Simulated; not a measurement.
# Mg_i (6-fold void) in MgS (F-43m), charge 0, part 2 of 2

Aim: the structure, spin and electronic states of Mg_i (6-fold void) in MgS (F-43m) with charge 0. The model is a cell of 54 host atoms with 1 Mg put in.

Plane-wave PAW DFT, r2SCAN; relaxation and single points of a defect supercell.

So far: The starting structure; Relaxation, r2SCAN.

## 3. Levels and charges at this geometry

Level of this step: plane-wave PAW DFT, r2SCAN; single point of a neutral defect supercell on the structure relaxed with r2SCAN; PAW set soft_1.

The relaxed structure is kept and the sampling changed to a 2×2×2 shifted mesh. This run also reports how far each state near the gap is spread, and the spin density at the nuclei.

The sampling is now a 2×2×2 shifted mesh.

File q0_M2.point/input.yaml:

```yaml
crystal:
  checkpoint: "../q0_M2.relax.run"
  host: checkpoint
basis:
  ecutwfc: 500
  xc_grid: 2
hamiltonian:
  xc: r2scan
  pseudopotentials: { kind: paw, paw: { folder: soft_1 } }
kpoints:
  mp_grid: { grid: [2, 2, 2], shift: [0.5, 0.5, 0.5] }
magnetization:
  spin_polarized: true
  initial_magnetization: 2
  spin_locking: { lock_magnetization: hard }
scf:
  occupations: { method: fermi_dirac, width: 0.01 }
  max_iter: 100
output:
  forces: true
  eigenvalues: true
  charged_corrections:
    epsilon: 4.14
    static_epsilon: 6.73
    defect_position: [0.708333, 0.208333, 0.208333]
  eigenstates: { localisation: true }
  populations: true
  efg: {}
  band_densities: [{ bands: [v1, v1] }, { bands: [c1, c1] }]
  write_density: true
  write_potential: true
  volumetric_format: npy
checkpoint:
  read: "../q0_M2.relax.run"
  write: "../q0_M2.point.run"
  compress: false
  write_wavefunctions: false
  write_every: 100000
```

On the command line:

```bash
$ dft run input.yaml --threads 4 --pin off --max-ram 15073MiB --backend cpu --events-out ev --progress --plain --runs-dir out
```

Numbers of over 12 decimals in the logs are rounded to 6 here.

The program printed:

```text
[...]
Warning: at least one further symmetry operation maps every atom of the structure, as the run holds it, onto an atom to within 3.13e-5 (fractional), and is not used: no operation is sought that the atoms, as the run holds them, miss by more than 2.00e-5, [...]
[...]
crystal.checkpoint: the structure is that of <dir>, a `relax` run, at its step 20: its result, under r2scan at a charge of 0 e; 55 atoms read, 0 with a starting moment; crystal.structure_sha256 for this input is
[...]
Crystal: 55 atoms, lattice volume = 1226.153 Å³
Basis set: ecut = 500 eV, 30923 PW (Γ), exchange–correlation on 180×180×180 points (8 copies of the dense FFT grid, shifted against one another)
Bands: 277, of which v1, the nominal top of the filled ones, is band 221 counted from 1 (220 counted from 0)
Symmetry: 1 space group operations
[...]
k-points: 4 of 8 (time reversal used)
[...]
Stability of the state it starts from, as read at its close in the collinear treatment: not read, because the mixer in use, unlike msr1, does not test its closes by its own steps (another_mixer); its run was given moments
Starting moments: Σ|m| = 2 μB on 55 of 55 sites; this step starts from the density that it was given
[...]
SCF iter  11: F=-78481.034795 eV  HF=-78481.034795 eV  |F-HF|=2.49e-9  |Δ(HF+E_count)|=   4.01e-8  Δρ=3.11e-7 (↑3.02e-7 ↓3.11e-7)  dr2=4.35e-9  dr2_τ=5.51e-11  dr2_m=7.01e-11  M=2.000 μB ∫|m|=2.149 μB  ethr=7.57e-12  ⟨swp⟩=8.8  Hψ=12618  notcnv=0
SCF 1 converged in 11 iterations: F = -78481.034795 eV  dr2 = 4.35e-9
[...]
this state was not tested for a lower state beside it, because the mixer in use, unlike msr1, does not test its closes by its own steps (another_mixer; see scf.mixing.algorithm and scf.lower_state_search)
SCF converged after 11 iterations
Magnetization: 2.0000 μB (222.0000 up, 220.0000 down)
Absolute magnetization: 2.1398 μB (∫|ρ↑−ρ↓|, with the PAW one-centre terms)
[...]
Per-site moments (μB) at R_I (Å): [(0.033136, 0.990510), (0.023828, 0.995300), (0.00478832, 0.981817), [... 52 left out ...]
Free energy (F): -78481.034795 eV
[...]
Internal energy: -78481.034795 eV  (E = F + TS)
E sigma→0 (E₀):  -78481.034795 eV
Fermi energy:    7.016293 (↑ 7.142103, ↓ 5.144486) eV
[...]
--- Forces (eV/Å), atoms counted from 1 ---
  atom   1  Mg    -0.02040796     0.01202089     0.01199044
  atom   2  S      0.02544000     0.04069577     0.04067526
  [... 24 atoms left out ...]
  atom  27  Mg    -0.00512279     0.00636644     0.00634310
  atom  28  S      0.01922287     0.00408551     0.00406268
  [... 9 atoms left out ...]
  atom  38  S     -0.05815920    -0.03556211    -0.03560866
  atom  39  Mg     0.00089042    -0.02335798     0.02273146
  atom  40  S      0.01549420     0.03946767     0.00508635
  [... 2 atoms left out ...]
  atom  43  Mg     0.00087088     0.02275515    -0.02336754
  atom  44  S      0.01550616     0.00514777     0.03942636
  atom  45  Mg     0.00054550    -0.00341089    -0.00341235
  [... 9 atoms left out ...]
  atom  55  Mg    -0.01770063    -0.02436524    -0.02440436
  max |Σ_I F_I| component: 1.23e-2 eV/Å
--- PAW observables at the nuclei: V_zz in 10²¹ V/m², potentials from the cell's mean, atoms counted from 1 ---
  [... 2 lines on atoms farther from the defect left out ...]
  atom   2  S  V_zz =    +1.643131   η = 0.4632   by run symmetry: allowed
            electrostatic potential = -1629.928452 V   contact ρ = 19865.228935 e/Å³   contact ρ_s (e/Å³): all electrons +1.311802, valence +1.286859
  [... 48 lines on atoms farther from the defect left out ...]
  atom  27  Mg V_zz =    +0.507201   η = 0.6861   by run symmetry: allowed
[...]
atom  28  S  V_zz =    +0.232534   η = 0.6482   by run symmetry: allowed
[...]
atom  38  S  V_zz =    +1.930951   η = 0.2897   by run symmetry: allowed
[...]
atom  39  Mg V_zz =    +1.543785   η = 0.7232   by run symmetry: allowed
[...]
atom  40  S  V_zz =    +1.989776   η = 0.1941   by run symmetry: allowed
[...]
atom  43  Mg V_zz =    +1.543433   η = 0.7237   by run symmetry: allowed
[...]
atom  44  S  V_zz =    +1.989370   η = 0.1944   by run symmetry: allowed
[...]
atom  45  Mg V_zz =    +1.441105   η = 0.7125   by run symmetry: allowed
[...]
atom  55  Mg V_zz =    -1.009271   η = 0.5316   by run symmetry: allowed
[...]
--- Band table (eV; the first three rows and the last of 8) ---
[...]
[... further k-points left out ...]
--- Löwdin populations: 55 sites ---
  site symbol       q [e]    m [muB]
     0     Mg      8.6471     0.1061
     1      S      7.3067     0.0243
  [... 24 atoms left out ...]
    26     Mg      8.5742     0.0164
    27      S      7.3149     0.0095
  [... 9 atoms left out ...]
    37      S      7.2814     0.0398
    38     Mg      8.6039     0.0358
    39      S      7.2879     0.0281
  [... 2 atoms left out ...]
    42     Mg      8.6038     0.0358
    43      S      7.2879     0.0281
    44     Mg      8.5986     0.0362
  [... 9 atoms left out ...]
    54     Mg      8.6415     0.0864
  spilling = 0.009846 (of n_electrons = 442.000000)
--- Band densities, each state counted as filled ---
  window                                       electrons  max residual (eV)  cut levels
  bands: [v1, v1]                    1.000000 + 1.000000             5.0e-4           0
  bands: [c1, c1]                    1.000000 + 1.000000             3.3e-4           0
```

It took 8.6 min on 4 threads of Arm Neoverse V1, shared host; peak memory 8.4 GiB; 34 min of CPU time.

Under r2SCAN at a 2×2×2 shifted mesh the largest force component on this structure is 0.06 eV/Å.

From eigenstates.tsv, first k-point; energies on the run's zero. The participation number counts the atoms that a state is spread over, of 55; bands count from 0.

```csv
spin,band,energy (eV),occupation,participation,largest share on,share
down,214,2.738,1.00,28.2,S10,0.06
down,215,2.782,1.00,23.3,S36,0.09
down,216,2.797,1.00,24.3,S46,0.08
down,217,2.817,1.00,22.5,S6,0.09
down,218,2.999,1.00,17.8,S14,0.10
down,219,3.000,1.00,16.7,S22,0.11
down,220,7.282,0.00,48.0,Mg19,0.04
down,221,7.676,0.00,43.0,Mg1,0.05
down,222,7.811,0.00,45.5,Mg55,0.04
down,223,7.818,0.00,40.5,Mg55,0.06
down,224,8.089,0.00,42.4,Mg19,0.06
up,216,2.784,1.00,24.7,S46,0.08
up,217,2.800,1.00,24.1,S6,0.07
up,218,2.979,1.00,18.9,S14,0.09
up,219,2.982,1.00,17.3,S22,0.11
up,220,6.500,1.00,14.1,Mg1,0.16
up,221,6.606,1.00,17.5,Mg55,0.13
up,222,7.534,0.00,45.7,Mg37,0.04
up,223,7.777,0.00,45.8,Mg55,0.04
up,224,7.847,0.00,44.4,Mg55,0.04
up,225,8.132,0.00,39.1,Mg55,0.06
up,226,8.150,0.00,39.7,Mg3,0.05
```

Under r2SCAN at the first k-point of a 2×2×2 shifted mesh, the highest filled state is spin up, spread over 17 of 55 atoms, and the lowest empty one, 0.68 eV above it, is spin down, spread over 48 of 55 atoms.

Löwdin populations of the atoms near the centre, and their excess over far atoms of the same element, which can also hold differences between inequivalent host sites (the log counts sites from 0):

```csv
atom,distance from the centre (Å),electrons,excess
Mg55,1.10,8.642,0.068
Mg45,2.38,8.599,0.025
S40,2.39,7.288,-0.029
S44,2.39,7.288,-0.029
Mg39,2.41,8.604,0.030
Mg43,2.41,8.604,0.030
S38,2.44,7.281,-0.036
S2,3.51,7.307,-0.010
```

The largest moments in the atoms' spheres: S38 0.04, S40 0.04, S44 0.04, Mg55 0.04, Mg1 0.03, Mg19 0.03 μB.

Contact couplings A = (2/3) μ0 ge μB gN μN ρs / (2S h), for each element's most abundant magnetic isotope:

```csv
atom,isotope,distance from the centre (Å),contact spin density (e/Å³),A (MHz)
S40,33S,2.39,1.65,42.1
S44,33S,2.39,1.65,42.1
S2,33S,3.51,1.31,33.4
S38,33S,2.44,1.19,30.3
S24,33S,5.34,0.787,20.0
S32,33S,5.34,0.787,20.0
S6,33S,5.46,0.757,19.3
S14,33S,5.46,0.757,19.3
Mg55,25Mg,1.10,0.794,-16.1
Mg1,25Mg,4.09,0.712,-14.5
```

Spin density in the bc plane at fractional x = 0.708, through the centre, with atoms of Mg and S within 0.45 Å of it.

Ten even steps from '0' (-0.003 e/Å³) to '9' (0.069 e/Å³), each cell a mean:
```
0000000000000000000000000000000000
0000000000000000000000000000000000
0000000000000000000000000000000000
0000000000000000000000000000000000
0000000000000000000000000000000000
0000000000000000000000000000000000
0000000000000000000000000000000000
0000000000000000000000000000000000
0000000000000000000000000000000000
0000000000000000000000000000000000
0000000000000000000000000000000000
0000000000000000000000000000000000
0111100000000000000000000000000000
0233321000000000000000000000000000
0011110000000000000000000000000000
0000000000000000000000000000000000
0012222221000000000000000000000000
0013567753100000000000000000000000
0001479985200000000000000000000000
0100147996200110000000000000000000
0132002565200132000000000000000000
0024300133200133000000000000000000
0001220001100122100000000000000000
0000010000000011000000000000000000
```
Columns run along b (12.0 Å), rows up along c (12.0 Å). Atoms in or near the plane, at fractional coordinates: Mg at (0.00, 0.67), S at (0.09, 0.75), S at (0.42, 0.42), Mg at (0.34, 0.67), S at (0.42, 0.75), Mg at (0.67, 0.00), S at (0.75, 0.09), Mg at (0.67, 0.34), S at (0.75, 0.42), Mg at (0.67, 0.67), S at (0.75, 0.75).

Valence density in the bc plane at fractional x = 0.708, through the centre, with atoms of Mg and S within 0.45 Å of it. It is the smooth field of the valence electrons, not physical close to the nuclei.

Ten steps, logarithmic in the rise over the least value, from '0' (0.02 × 1e0 e/Å³) to '9' (6.60 × 1e0 e/Å³), each cell a mean:
```
8521222112563112222127995222222258
5311000001232210000012464110000013
3332100001233321000001233321000012
4554320001235554210001345543100012
4566542101245665431001346655320012
4565654211235655653111245656532112
3455665322323556654223234566543244
8434444325874344443247853344443389
9622222213797222222127983222222259
4311000001244210000012443110000013
3322100001223321000001233221000012
4454310001234543210001345543100012
4566532101245665431001356665320012
3566654211235655643111245556532112
2455554321224566654223334566543212
3234444323543345543247853345443245
5322222222564222222226983222222135
3211122111222110000011342110000012
2322211111223321000001233321000012
3444322112234443210001345543100012
4555432212235565431001356665320012
3556553211234566543111245656532112
2455554322223456654223334566543222
6334443323542344443248973344443368
```
Columns run along b (12.0 Å), rows up along c (12.0 Å). Atoms in or near the plane, at fractional coordinates: Mg at (0.00, 0.67), S at (0.09, 0.75), S at (0.42, 0.42), Mg at (0.34, 0.67), S at (0.42, 0.75), Mg at (0.67, 0.00), S at (0.75, 0.09), Mg at (0.67, 0.34), S at (0.75, 0.42), Mg at (0.67, 0.67), S at (0.75, 0.75).

Electrostatic potential energy in the bc plane at fractional x = 0.708, through the centre, with atoms of Mg and S within 0.45 Å of it. With pseudopotentials it is smooth inside the atoms' cores, unlike the true potential.

Ten even steps from '0' (-38 eV) to '9' (8 eV), each cell a mean:
```
0489999987325899999872003899999740
4578999998766889999997535799999986
8889999999988899999999888899999999
8778999999997678999999987789999999
8511489999985113799999973136999999
8610048999997200279989984001699889
7863147886678731268876787522588755
1688788873015888788850148887888610
0379999986101689999872005899999740
4578999998755789999997546899999986
8889999999988899999999888899999999
8778999999998779999999987789999999
8422689999985114899999973126999999
8610168999996100389989984001599999
8863258887788621268876787411488877
5888888886347887788850148887888743
2689999987325799999972005899999862
6788999998766789999997656899999987
8889998889988899999999988899999999
9888999889998889999999987789999999
8645799999997325899999973126999999
8631379988997300379989984001699999
8864468887788742368875688522588767
3788889885347887788850037887888620
```
Columns run along b (12.0 Å; values clipped at the 3rd and 97th percentile), rows up along c (12.0 Å). Atoms in or near the plane, at fractional coordinates: Mg at (0.00, 0.67), S at (0.09, 0.75), S at (0.42, 0.42), Mg at (0.34, 0.67), S at (0.42, 0.75), Mg at (0.67, 0.00), S at (0.75, 0.09), Mg at (0.67, 0.34), S at (0.75, 0.42), Mg at (0.67, 0.67), S at (0.75, 0.75).

From the caveats of place-levels on the r2SCAN run of this state at a 2×2×2 shifted mesh, each cut to its opening words:

- charge 0 (2 μB): its alignment with the host at atomic sites is doubtful: the mean over the far sites moves by -0.0623 eV from their farther parts to their nearer, more than [...]
- charge 0 (2 μB): the far atoms show a dipole or second moment of the defect's charge, for which the correction takes or leaves out 0.272 eV: further moments aren't read, and [...]
- charge 0 (2 μB): its displacements don't fall off away from the defect: farther atoms stand 0.026 Å off the host's places
- charge 0 (2 μB): flagged: stability check not made

## 4. Outcome

```json
{"charge": "0", "total moment": "2.00 μB, locked in the input", "energy gained in the first finished relaxation of this state as set up": "2.86 eV, from the start as set up", "largest displacement from the places given at the start": "1.10 Å", "neighbours of Mg55": "S 2.40, S 2.41, S 2.44, S 2.44, Mg 2.88, Mg 2.88, Mg 2.89 Å", "highest filled state at the first k-point": "spin up, spread over 17 of 55 atoms", "lowest empty state at the first k-point": "0.68 eV above it, spin down, spread over 48 of 55 atoms", "largest contact hyperfine coupling": "42 MHz (33S, S40)"}
```

In words: At charge 0 the cell relaxes by 2.86 eV from its start (a figure that depends in part on that start) in its first finished relaxation; after the last one (r2SCAN) atoms stand up to 1.10 Å from the places given at the start; at the first k-point the highest filled state is spread over 17 of 55 atoms and the lowest empty one lies 0.68 eV above it. place-levels (r2SCAN) holds charge 0 at 2 μB (lowest) and 0 μB (0.07 eV over the lowest), and puts (+1/0) at 4.03 eV and (0/−1) at 4.48 eV above the valence top, with a gap of 4.14 eV. The energy fell by 2.859 eV from the randomly displaced start; against the sites as typed, Mg55 ends farthest off, by 1.10 Å, once the mean shift is taken out. Mg55 ends 1.10 Å from where it was put, so the defect's name tells the start alone. Keep in mind: r2SCAN makes the gap too small and tends to spread out bound carriers.

[Logs are printed without paths, hosts, clocks, repeated set-up lines and the standing remarks that a program may print on its own settings, such as how far it seeks lower states.]

[Hosts, paths, dates, database ids (printed as entryN), source tags and the programs' standing remarks are cut or masked in the printed files.]

[A defect's name tells the site on which it was built; relaxed atoms can leave that site.]

[For some hosts the program warned that the k-mesh of the response run may be too coarse for force constants and the static dielectric constant; such warnings are not shown here.]
